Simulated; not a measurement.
# Si3N4 (P6_3/m): S_N, q = +1, part 2 of 2

How does the lattice of Si3N4 (P6_3/m) respond to S_N at charge +1, and which states lie at the filling edge? The model is a cell of 126 host atoms with 1 N taken out and 1 S put in.

Plane-wave PAW DFT, PBEsol; relaxation and single points of a defect supercell at fixed charge in a uniform background.

So far: The structure; Relaxing the atoms, PBEsol.

### Step 3. Single point

Level of this step: plane-wave PAW DFT, PBEsol; single point of a charged defect supercell on the structure relaxed with PBEsol; PAW set soft_1.

Defect states can disperse in a cell of this size, so the energy is taken again at a 2×2×2 shifted mesh, on the relaxed structure. This run also reports how far each state near the gap is spread.

The sampling is now a 2×2×2 shifted mesh.

File qp1.point/input.yaml:

```yaml
crystal:
  checkpoint: "../qp1.relax.run"
  host: checkpoint
total_charge: 1
basis:
  ecutwfc: 420
  xc_grid: 2
hamiltonian:
  xc: pbesol
  pseudopotentials: { kind: paw, paw: { folder: soft_1 }, xc_functional: pbe }
kpoints:
  mp_grid: { grid: [2, 2, 2], shift: [0.5, 0.5, 0.5] }
scf:
  occupations: { method: fermi_dirac, width: 0.01 }
  max_iter: 100
output:
  forces: true
  eigenvalues: true
  charged_corrections:
    epsilon: [4.29, 4.29, 4.37]
    static_epsilon: [8.29, 8.29, 8.25]
    defect_position: [0.576408, 0.453208, 0.583333]
  eigenstates: { localisation: true }
  populations: true
  band_densities: [{ bands: [v1, v1] }, { bands: [c1, c1] }]
  write_density: true
  write_potential: true
  volumetric_format: npy
checkpoint:
  read: "../qp1.relax.run"
  write: "../qp1.point.run"
  compress: false
  write_wavefunctions: false
  write_every: 100000
```

Run with:

```sh
> dft run input.yaml --threads 8 --pin off --max-ram 22609MiB --backend cpu --events-out ev --progress --plain --runs-dir out
```

Numbers of over 12 decimals in the logs are rounded to 6 here.

Log:

```text
[...]
crystal.checkpoint: the structure is that of <dir>, a `relax` run, at its step 14: its result, under pbesol at a charge of 1 e; 126 atoms read, 0 with a starting moment; crystal.structure_sha256 for this input is
[...]
Crystal: 126 atoms, lattice volume = 1318.628 Å³
Basis set: ecut = 420 eV, 25805 PW (Γ), exchange–correlation on 180×180×120 points (8 copies of the dense FFT grid, shifted against one another)
Bands: 414, of which v1, the nominal top of the filled ones, is band 288 counted from 1 (287 counted from 0)
Symmetry: 1 space group operations
[...]
k-points: 4 of 8 (time reversal used)
[...]
iter 1 solved again at ethr=2.26e-7 eV; its pass at ethr=3.10e-3 eV (dr2=1.30e-3 eV) is discarded
[...]
SCF iter   4: F=-61477.183144 eV  HF=-61477.183144 eV  |F-HF|=1.67e-8  |Δ(HF+E_count)|=   2.67e-8  Δρ=1.02e-6  dr2=2.04e-8  ethr=1.74e-11  ⟨swp⟩=15.8  Hψ=11336  notcnv=0
SCF 1 converged in 4 iterations: F = -61477.183144 eV  dr2 = 2.04e-8
[...]
SCF converged after 4 iterations
Free energy (F): -61477.183144 eV
[...]
Internal energy: -61477.183144 eV  (E = F + TS)
E sigma→0 (E₀):  -61477.183144 eV
Fermi energy:    10.173058 eV
[...]
--- Forces (eV/Å), atoms counted from 1 ---
  atom   1  Si     0.00131152    -0.00129173    -0.00062337
  atom   2  Si     0.00102762     0.00046105    -0.00098521
  [... 53 atoms left out ...]
  atom  56  Si     0.00202946     0.00441705    -0.00048200
  [... 2 atoms left out ...]
  atom  59  Si    -0.00417574    -0.00456134     0.00490092
  [... 2 atoms left out ...]
  atom  62  N      0.00261767     0.00311002    -0.00118913
  [... 3 atoms left out ...]
  atom  66  N      0.00038542    -0.00375781     0.00283758
  [... 14 atoms left out ...]
  atom  81  N      0.00313131    -0.00177171     0.00339545
  [... 1 atom left out ...]
  atom  83  S     -0.00248321     0.01132879    -0.00101015
  [... 17 atoms left out ...]
  atom 101  Si    -0.00433577    -0.00403483    -0.00446013
  [... 6 atoms left out ...]
  atom 108  N     -0.00021379    -0.00399203    -0.00107706
  [... 14 atoms left out ...]
  atom 123  N      0.00414856    -0.00260464    -0.00384498
  [... 1 atom left out ...]
  atom 125  N     -0.00074041    -0.00180854    -0.00239937
  [... 1 atom left out ...]
  max |Σ_I F_I| component: 2.61e-5 eV/Å
[...]
F Makov-Payne    = n/a  (the rows are of the electrons' constant alone; dft place-levels tells what screens the charge)
[...]
--- Band table (eV) ---
[...]
[... further k-points left out ...]
--- Löwdin populations: 126 sites ---
  site symbol       q [e]
     0     Si      2.6352
     1     Si      2.6408
  [... 53 atoms left out ...]
    55     Si      2.7558
  [... 2 atoms left out ...]
    58     Si      2.8050
  [... 2 atoms left out ...]
    61      N      5.8928
  [... 3 atoms left out ...]
    65      N      5.8981
  [... 14 atoms left out ...]
    80      N      5.8978
  [... 1 atom left out ...]
    82      S      6.0990
  [... 17 atoms left out ...]
   100     Si      2.8050
  [... 6 atoms left out ...]
   107      N      5.8981
  [... 14 atoms left out ...]
   122      N      5.8978
  [... 1 atom left out ...]
   124      N      5.8914
  [... 1 atom left out ...]
  spilling = 0.014126 (of n_electrons = 576.000000)
--- Band densities, each state counted as filled ---
  window                                       electrons  max residual (eV)  cut levels
  bands: [v1, v1]                               2.000000             1.1e-9           0
  bands: [c1, c1]                               2.000000             8.3e-5           0
```

Elapsed: 2 min, on 8 threads of Arm Neoverse V2, shared host; peak memory 9.1 GiB.

Under PBEsol at a 2×2×2 shifted mesh the largest force component on this structure is 0.01 eV/Å.

From eigenstates.tsv, first k-point; energies on the run's zero. The participation number counts the atoms that a state is spread over, of 126; bands count from 0.

```csv
spin,band,energy (eV),occupation,participation,largest share on,share
both,282,7.677,2.00,21.6,N106,0.10
both,283,7.735,2.00,61.3,N63,0.03
both,284,7.793,2.00,38.7,N20,0.06
both,285,7.893,2.00,32.1,N19,0.08
both,286,7.911,2.00,64.2,N21,0.05
both,287,7.980,2.00,45.7,N105,0.05
both,288,12.278,0.00,21.7,S83,0.12
both,289,12.597,0.00,42.6,Si56,0.07
both,290,12.684,0.00,85.7,S83,0.03
both,291,12.715,0.00,97.0,Si10,0.02
both,292,12.839,0.00,77.9,Si56,0.04
```

Under PBEsol at the first k-point of a 2×2×2 shifted mesh, the highest filled state is spread over 46 of 126 atoms, and the lowest empty one, 4.30 eV above it, is spread over 22 of 126 atoms.

Valence electrons by atom (Löwdin), nearest atoms first, with the excess over far atoms of the same element, which can also hold differences between inequivalent host sites (the log counts sites from 0):

```csv
atom,distance from the centre (Å),electrons,excess
S83,0.47,6.099,-
Si101,1.92,2.805,0.167
Si59,1.92,2.805,0.167
Si56,2.46,2.756,0.118
N108,2.88,5.898,-0.003
N66,2.88,5.898,-0.003
N123,2.91,5.898,-0.003
N81,2.91,5.898,-0.003
```

Smooth density of the highest filled band in the ab plane at fractional z = 0.583, through the centre, with atoms of Si and N and S within 0.45 Å of it.

Ten steps, logarithmic in the rise over the least value, from '0' (0.00 × 1e-2 Å⁻³) to '9' (2.67 × 1e-2 Å⁻³), each cell a mean:
```
0000000000111100000111368731111100000
0000000000000000011211233222100100000
0000000001110000001111100012100013432
0011100245410000110001110011000257742
0122102577542001001325531000001378520
1110013468741000035767530000013786310
4531011355310000246634200000024553112
9741001121000000233100000100011110137
7411011100000000000000001000000111257
1122011100000000000000000000011221122
0111000012221000000000011100000101110
0010001366421000110001222100011101221
0000002575210011100123332100012435642
0010015762100011012342354100136878741
1110134431112210123434553100246744310
2210011100256410122234321000123200012
2100000001355200110011100000000000112
1000112100121100111000110001000000011
0000011000011000010013321011000001210
1000000000221000000367531111210135531
1000001335531000001477410012101478753
0000014655410000014774111121002357863
0000023421000000134542114552110145420
0000001000011100011100159962101121000
```
Columns run along a (13.2 Å), rows up along b (13.2 Å). Atoms in or near the plane, at fractional coordinates: Si at (0.02, 0.81), Si at (0.35, 0.47), Si at (0.69, 0.14), Si at (0.18, 0.21), Si at (0.53, 0.88), Si at (0.86, 0.55), Si at (0.12, 0.65), Si at (0.40, 0.26), Si at (0.79, 0.98), N at (0.00, 0.67), N at (0.32, 0.33), N at (0.67, 0.00), N at (0.21, 0.46), N at (0.55, 0.12) and more.

Smooth density of the lowest empty band in the ab plane at fractional z = 0.583, through the centre, with atoms of Si and N and S within 0.45 Å of it.

Ten steps, logarithmic in the rise over the least value, from '0' (0.00 Å⁻³) to '9' (0.18 Å⁻³), each cell a mean:
```
0000000000000000000000000000000100000
0000000000001110000000000000000000000
0000000000001110000000000000000000000
0000000000000000000000000001111012100
0000000012100000011000000122220022000
0000000000000000000022001222210000110
1000000000000000000221112211000000000
2000000000000000000012221012332000013
0000000000000000000122102456542000012
0000000000000000001221036787641010000
0000000000000000012210368887520110000
0000000000000000223331378875201100000
0000000110000012333454366531000010000
0000001220010022223465331000000330000
0000000001210221245653442100001200000
0000000112323425899861111100000000000
0000001232135237999740000000000000000
0000012210122135776410000000000000000
0000000000000221321000000000000000000
0000000001100222110021000000000000000
0000110024301233211341000000000000000
0001100013101222101210010000000001100
0000000000000110000000000000000000000
0000000000000000000000001000000000000
```
Columns run along a (13.2 Å), rows up along b (13.2 Å). Atoms in or near the plane, at fractional coordinates: Si at (0.02, 0.81), Si at (0.35, 0.47), Si at (0.69, 0.14), Si at (0.18, 0.21), Si at (0.53, 0.88), Si at (0.86, 0.55), Si at (0.12, 0.65), Si at (0.40, 0.26), Si at (0.79, 0.98), N at (0.00, 0.67), N at (0.32, 0.33), N at (0.67, 0.00), N at (0.21, 0.46), N at (0.55, 0.12) and more.

Valence density in the ab plane at fractional z = 0.583, through the centre, with atoms of Si and N and S within 0.45 Å of it. It is the smooth field of the valence electrons, not physical close to the nuclei.

Values in e/Å³, 13 rows by 16 columns, each cell a mean:
```
0.0 0.1 0.1 0.1 0.1 0.1 0.1 0.1 0.2 0.8 1.9 0.8 0.2 0.2 0.1 0.0
0.2 0.3 0.1 0.1 0.4 0.2 0.1 0.2 0.2 0.4 0.2 0.1 0.2 0.2 0.5 0.4
0.2 0.2 0.2 1.8 2.3 0.3 0.1 0.3 1.5 1.6 0.2 0.1 0.2 1.5 2.8 0.8
1.8 0.6 0.5 1.4 0.5 0.0 0.0 0.5 2.2 0.9 0.1 0.1 0.2 0.8 0.6 0.7
2.1 0.5 0.2 0.2 0.0 0.0 0.0 0.2 0.2 0.1 0.1 0.1 0.1 0.1 0.3 2.0
0.2 0.2 0.2 0.1 0.2 0.1 0.2 0.1 0.1 0.1 0.1 0.1 0.2 0.2 0.3 0.4
0.1 0.1 0.4 2.1 1.3 0.3 0.2 0.1 0.2 0.6 0.6 0.1 0.2 0.6 1.3 0.4
0.1 0.1 0.9 1.9 0.6 0.8 0.4 0.2 0.9 0.8 0.6 0.1 0.2 2.0 2.3 0.3
0.1 0.1 0.1 0.2 1.4 2.9 0.7 0.4 0.7 0.4 0.1 0.0 0.1 0.5 0.3 0.1
0.1 0.1 0.2 0.4 1.1 0.9 0.2 0.2 0.1 0.1 0.1 0.1 0.1 0.1 0.1 0.1
0.2 0.2 0.2 0.6 0.8 0.4 0.2 0.2 0.7 1.1 0.4 0.2 0.2 0.1 0.8 0.9
0.1 0.1 0.5 2.6 1.7 0.2 0.1 0.4 2.5 1.7 0.4 0.4 0.2 0.8 2.8 1.0
0.0 0.0 0.3 0.8 0.2 0.1 0.1 0.2 0.4 0.3 2.0 1.8 0.4 0.6 0.4 0.1
```
Columns run along a (13.2 Å), rows up along b (13.2 Å). Atoms in or near the plane, at fractional coordinates: Si at (0.02, 0.81), Si at (0.35, 0.47), Si at (0.69, 0.14), Si at (0.18, 0.21), Si at (0.53, 0.88), Si at (0.86, 0.55), Si at (0.12, 0.65), Si at (0.40, 0.26), Si at (0.79, 0.98), N at (0.00, 0.67), N at (0.32, 0.33), N at (0.67, 0.00), N at (0.21, 0.46), N at (0.55, 0.12) and more.

From the caveats of place-levels on the PBEsol run of this state at a 2×2×2 shifted mesh, each cut to its opening words:

- charge +1: it parts from the run at its places by a charge that spreads by about 2.4 Å along one vector (1.5 Å or more is wide), by its potential at epsilon [4.29, 4.29, [...]

### Step 4. What came out

```yaml
charge: +1
total_moment: none, the run has no spin polarisation
energy_gained_in_the_first_finished_relaxation_of_this_state_as_set_up: 12.73 eV, from the randomly displaced start
largest_displacement_from_the_ideal_sites: 0.72 Å
neighbours_of_s83: Si 2.09, Si 2.09, Si 2.27, N 2.71, N 2.71, N 2.89, N 2.89 Å
move_of_s83_off_its_site: 0.47 Å
highest_filled_state_at_the_first_k_point: spread over 46 of 126 atoms
lowest_empty_state_at_the_first_k_point: 4.30 eV above it, spread over 22 of 126 atoms
```

**Reading.** At charge +1 the cell relaxes by 12.73 eV from its start (a figure that depends in part on that start) in its first finished relaxation; after the last one (PBEsol) atoms stand up to 0.72 Å from the ideal sites; at the first k-point the highest filled state is spread over 46 of 126 atoms and the lowest empty one lies 4.30 eV above it. place-levels (PBEsol) holds charge +1 at 0 μB, and puts (+1/0) at 3.68 eV above the valence top, with a gap of 4.19 eV. The energy fell by 12.725 eV from the randomly displaced start; against the sites as typed, Si56 ends farthest off, by 0.72 Å, once the mean shift is taken out. Against a neutral run at the same places, place-levels reads the difference in charge as wide (2.35 Å where it is widest against the cell, wide from 1.51 Å); the carrier so read can be that of either run. What this leaves open: the images are only 8.7 Å apart; PBEsol makes the gap too small and tends to spread out bound carriers.

[Logs are printed without paths, hosts, clocks, repeated set-up lines and the standing remarks that a program may print on its own settings, such as how far it seeks lower states.]

[Hosts, paths, dates, database ids (printed as entryN), source tags and the programs' standing remarks are cut or masked in the printed files.]

[A defect's name tells the site on which it was built; relaxed atoms can leave that site.]

[For some hosts the program warned that the k-mesh of the response run may be too coarse for force constants and the static dielectric constant; such warnings are not shown here.]
